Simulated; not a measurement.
# H_i (4-fold void) in MgS (F-43m), charge +1, part 2 of 2

How does the lattice of MgS (F-43m) respond to H_i (4-fold void) at charge +1, and which states lie at the filling edge? The model is a cell of 54 host atoms with 1 H put in.

Plane-wave PAW DFT, PBEsol; relaxation and single points of a defect supercell at fixed charge in a uniform background.

So far. Step 2 (Relaxation, PBEsol): Among the atoms that came to bonding distance: S24–H55 1.37 Å (from 2.83).

## Step 3: Single point

Level of this step: plane-wave PAW DFT, PBEsol; single point of a charged defect supercell on the structure relaxed with PBEsol.

The relaxed structure is kept and the sampling changed to a 2×2×2 shifted mesh. This run also reports how far each state near the gap is spread.

The sampling is now a 2×2×2 shifted mesh.

qp1.point/input.yaml reads:

```yaml
crystal:
  checkpoint: "../qp1.relax_smeared.run"
  host: checkpoint
total_charge: 1
basis:
  ecutwfc: 700
  xc_grid: 2
hamiltonian:
  xc: pbesol
kpoints:
  mp_grid: { grid: [2, 2, 2], shift: [0.5, 0.5, 0.5] }
scf:
  occupations: { method: fermi_dirac, width: 0.01 }
  max_iter: 80
output:
  forces: true
  eigenvalues: true
  charged_corrections:
    epsilon: 4.14
    static_epsilon: 6.69
    defect_position: [0.25, 0.25, 0.916667]
  eigenstates: { localisation: true }
  populations: true
  band_densities: [{ bands: [v1, v1] }, { bands: [c1, c1] }]
  write_density: true
  write_potential: true
  volumetric_format: npy
checkpoint:
  read: "../qp1.relax_smeared.run"
  write: "../qp1.point.run"
  compress: false
  write_wavefunctions: false
  write_every: 100000
```

Command:

```
$ dft run input.yaml --threads 4 --pin off --max-ram 7536MiB --backend cpu --events-out ev --progress --plain --runs-dir out
```

Numbers of over 12 decimals in the logs are rounded to 6 here.

The program printed:

```text
[...]
crystal.checkpoint: the structure is that of <dir>, a `relax` run, at its step 20: its result, under pbesol at a charge of 1 e; 55 atoms read, 0 with a starting moment; crystal.structure_sha256 for this input is
[...]
Crystal: 55 atoms, lattice volume = 1218.435 Å³
Basis set: ecut = 700 eV, 51253 PW (Γ), exchange–correlation on 216×216×216 points (8 copies of the dense FFT grid, shifted against one another)
Bands: 271, of which v1, the nominal top of the filled ones, is band 216 counted from 1 (215 counted from 0)
Symmetry: 1 space group operations
[...]
k-points: 4 of 8 (time reversal used)
[...]
iter 1 solved again at ethr=2.19e-5 eV; its pass at ethr=3.10e-3 eV (dr2=9.47e-2 eV) is discarded
[...]
SCF iter   7: F=-75613.069470 eV  HF=-75613.069470 eV  |F-HF|=3.23e-9  |Δ(HF+E_count)|=   3.80e-8  Δρ=5.28e-7  dr2=4.01e-9  ethr=2.31e-11  ⟨swp⟩=18.8  Hψ=8805  notcnv=0
SCF 1 converged in 7 iterations: F = -75613.069470 eV  dr2 = 4.01e-9
[...]
SCF converged after 7 iterations
Free energy (F): -75613.069470 eV
[...]
Internal energy: -75613.069470 eV  (E = F + TS)
E sigma→0 (E₀):  -75613.069470 eV
Fermi energy:    4.902589 eV
[...]
--- Forces (eV/Å), atoms counted from 1 ---
  atom   1  Mg    -0.00019477    -0.00005615     0.00278424
  atom   2  S      0.00828216    -0.03090097    -0.00841506
  [... 4 atoms left out ...]
  atom   7  Mg    -0.00259022     0.00022058    -0.00055592
  [... 4 atoms left out ...]
  atom  12  S      0.00867646    -0.00858049    -0.03082501
  [... 6 atoms left out ...]
  atom  19  Mg    -0.01526398    -0.00100217     0.01518528
  atom  20  S      0.01422606    -0.00421017     0.00436452
  [... 3 atoms left out ...]
  atom  24  S     -0.16466572     0.16393023     0.16372530
  atom  25  Mg    -0.00584902    -0.00116403    -0.00170500
  [... 3 atoms left out ...]
  atom  29  Mg    -0.01550150     0.01558954    -0.00091253
  atom  30  S      0.01364920     0.00349853    -0.00436231
  [... 24 atoms left out ...]
  atom  55  H      0.08350067    -0.08437286    -0.08407567
  max |Σ_I F_I| component: 5.92e-6 eV/Å
--- Charged-cell corrections in eV (Makov–Payne, q = +1.000 e, ε = 4.140 of the electrons, 6.690 with the ions) ---
[...]
E_corr1          = +0.470284  (monopole, q²α_M/2εL)
  F Makov-Payne    = n/a  (the rows are of the electrons' constant alone; dft place-levels tells what screens the charge)
[...]
--- Band table (eV) ---
[...]
[... further k-points left out ...]
--- Löwdin populations: 55 sites ---
  site symbol       q [e]
     0     Mg      8.5899
     1      S      7.2704
  [... 4 atoms left out ...]
     6     Mg      8.5899
  [... 4 atoms left out ...]
    11      S      7.2705
  [... 6 atoms left out ...]
    18     Mg      8.5866
    19      S      7.2725
  [... 3 atoms left out ...]
    23      S      6.7726
    24     Mg      8.5884
  [... 3 atoms left out ...]
    28     Mg      8.5866
    29      S      7.2725
  [... 24 atoms left out ...]
    54      H      0.8587
  spilling = 0.007783 (of n_electrons = 432.000000)
--- Band densities, each state counted as filled ---
  window                                       electrons  max residual (eV)  cut levels
  bands: [v1, v1]                               2.000000             2.7e-9           0
  bands: [c1, c1]                               2.000000             2.8e-4           0
```

It took 75 s on 4 threads of Intel Xeon 6975P-C (Granite Rapids), shared host; peak memory 6 GiB; 4.8 min of CPU time.

Under PBEsol at a 2×2×2 shifted mesh the largest force component on this structure is 0.16 eV/Å, so it isn't at rest in these settings.

From eigenstates.tsv, first k-point; energies on the run's zero. The participation number counts the atoms that a state is spread over, of 55; bands count from 0.

```
spin  band  energy (eV)  occupation  participation  largest share on  share
both   210        2.894        2.00           25.9               S34   0.09
both   211        2.899        2.00           28.9               S46   0.06
both   212        2.960        2.00           32.7               S38   0.05
both   213        2.964        2.00           32.1                S8   0.05
both   214        3.118        2.00           28.5                S8   0.06
both   215        3.121        2.00           27.5               S26   0.06
both   216        6.678        0.00           25.0              Mg41   0.12
both   217        7.022        0.00           16.5              Mg41   0.15
both   218        7.396        0.00           44.4              Mg41   0.07
both   219        7.448        0.00           49.6              Mg29   0.03
both   220        7.479        0.00           51.2              Mg33   0.03
```

Under PBEsol at the first k-point of a 2×2×2 shifted mesh, the highest filled state is spread over 27 of 55 atoms, and the lowest empty one, 3.56 eV above it, is spread over 25 of 55 atoms.

Löwdin populations of the atoms near the centre, and their excess over far atoms of the same element, which can also hold differences between inequivalent host sites (the log counts sites from 0):

```
atom  distance from the centre (Å)  electrons  excess
 H55                          2.27      0.859       -
 Mg7                          2.46      8.590   0.000
Mg25                          2.50      8.588  -0.001
Mg19                          2.51      8.587  -0.003
Mg29                          2.51      8.587  -0.003
 S24                          2.60      6.773  -0.500
  S2                          2.81      7.270  -0.002
 S12                          2.81      7.271  -0.002
```

Smooth density of the highest filled band in the bc plane at fractional x = 0.250, through the centre, with atoms of H within 0.45 Å of it.

Ten even steps from '0' (0.00 × 1e-3 Å⁻³) to '9' (3.36 × 1e-3 Å⁻³), each cell a mean:
```
1111000000124532000000135421000000
0000000000000110000000001110000000
0000000000000000000000000000000000
0000000000000011110000000011100000
0000110000000001110000000011110000
1000000000010000010000110000110001
2110000000122100000001332100000001
2211000000122210000001244310000001
0111000000001110000000012210000000
0000000000000000000000000000000000
0000000000000000000000000111100000
0001110000000001110000000133210000
0000111000110001110000000124421000
2100011001343100010000110012221001
4310000001488520000001332100010012
4431000001379841000000244200000002
1221000000024431000000012100000000
0000000000000000000000000000000000
0000000000000011100000000000000000
0000110000000023321000000011100000
0000111000000012332000100001110000
1000011001232001221002331000110001
2100000001478410000002686300000001
2210000000379841000001599620000001
```
Columns run along b (12.0 Å), rows up along c (12.0 Å). Atoms in or near the plane, at fractional coordinates: H at (0.14, 0.81).

Smooth density of the lowest empty band in the bc plane at fractional x = 0.250, through the centre, with atoms of H within 0.45 Å of it.

Ten steps, logarithmic in the rise over the least value, from '0' (0.00 Å⁻³) to '9' (0.16 Å⁻³), each cell a mean:
```
1110000001000001111111100000111111
1111111111100000111111110000111111
1234432111000000011111111000011111
1247875211000000001111111000001111
1136997421000000000111111000000111
1113677521000000000001111000000011
1111234321100000000000000000000011
0011111111110011111111000001111111
1111111111111111111111100001111111
1100111111111111111111110000111111
1100001111111000011111110000011111
1100000011110000001111100000001111
1000000000100000000011100000000011
0000000000000000000000000000000000
0000110000000000000010000000000000
0001111111100000111111100000111110
1001111111110000111111110001111111
1000111111110000011111111001111111
1000011111110000001111111000111111
1000000111110000000111110000001111
1100000011110000000001110000000111
1100000000000000000000000000000111
0000000000000000000000000000000111
1000000000000000111110000000011111
```
Columns run along b (12.0 Å), rows up along c (12.0 Å). Atoms in or near the plane, at fractional coordinates: H at (0.14, 0.81).

Electrostatic potential energy in the bc plane at fractional x = 0.250, through the centre, with atoms of H within 0.45 Å of it. With pseudopotentials it is smooth inside the atoms' cores, unlike the true potential.

Ten even steps from '0' (-4.6 eV) to '9' (8.9 eV), each cell a mean:
```
6545789999864346789998753457899987
8777889999988777899999887778899999
9877788999999999999999999999999999
9873147899999999999998999999999999
8874002788778899999987778999999877
5677523677644679999875446799998754
0247888887520146899874101478998741
0015789988630004689986300157898752
3224789999864223678998653357899876
7666789999987666788999887778899988
9888999999999988899999999999999999
9999999999999999999988999999999988
7899999988778999999987778999999877
4578999986545689999875445799999764
0036899986410257999974101478999852
1014789997520036899986300157899874
5434689999864346789998653357899987
8777789999987777899999887778899998
9999999999999999999999999999999989
8999999999899999999998999999998888
6789999987778999999987778999998765
1368999986544689999875446799998742
0025899986410257999974101478999751
1014789998520036899986300257999874
```
Columns run along b (12.0 Å; values clipped at the 3rd and 97th percentile), rows up along c (12.0 Å). Atoms in or near the plane, at fractional coordinates: H at (0.14, 0.81).

From the caveats of place-levels on the PBEsol run of this state at a 2×2×2 shifted mesh, each cut to its opening words:

- charge +1: it parts from the run at its places by a charge that spreads by about 3.4 Å along one vector (1.7 Å or more is wide), by its potential at epsilon 4.14, taken [...]
- charge +1: the far atoms show a dipole or second moment of the defect's charge, for which the correction takes or leaves out 0.192 eV: further moments aren't read, and [...]
- charge +1: its displacements don't fall off away from the defect: farther atoms stand 0.02 Å off the host's places

## Step 4: Results

```yaml
charge: +1
total_moment: none, the run has no spin polarisation
energy_gained_in_the_first_finished_relaxation_of_this_state_as_set_up: 2.98 eV, from the start as set up
largest_displacement_from_the_places_given_at_the_start: 2.27 Å
neighbours_of_h55: S 1.37, Mg 2.64, Mg 2.65, Mg 2.65, S 2.77, S 2.77, S 2.77 Å
highest_filled_state_at_the_first_k_point: spread over 27 of 55 atoms
lowest_empty_state_at_the_first_k_point: 3.56 eV above it, spread over 25 of 55 atoms
```

**Reading.** At charge +1 the cell relaxes by 2.98 eV from its start (a figure that depends in part on that start) in its first finished relaxation; after the last one (PBEsol) atoms stand up to 2.27 Å from the places given at the start; at the first k-point the highest filled state is spread over 27 of 55 atoms and the lowest empty one lies 3.56 eV above it. place-levels (PBEsol) holds charge +1 at 0 μB. The energy fell by 2.983 eV from the randomly displaced start; against the sites as typed, H55 ends farthest off, by 2.27 Å, once the mean shift is taken out. H55 ends 2.27 Å from where it was put, so the defect's name tells the start alone. Against a neutral run at the same places, place-levels reads the difference in charge as wide (3.37 Å where it is widest against the cell, wide from 1.70 Å); the carrier so read can be that of either run. Limits: PBEsol makes the gap too small and tends to spread out bound carriers; force components of up to 0.16 eV/Å remain in a run at the final settings.

[Logs are printed without paths, hosts, clocks, repeated set-up lines and the standing remarks that a program may print on its own settings, such as how far it seeks lower states.]

[Hosts, paths, dates, database ids (printed as entryN), source tags and the programs' standing remarks are cut or masked in the printed files.]

[A defect's name tells the site on which it was built; relaxed atoms can leave that site.]

[For some hosts the program warned that the k-mesh of the response run may be too coarse for force constants and the static dielectric constant; such warnings are not shown here.]
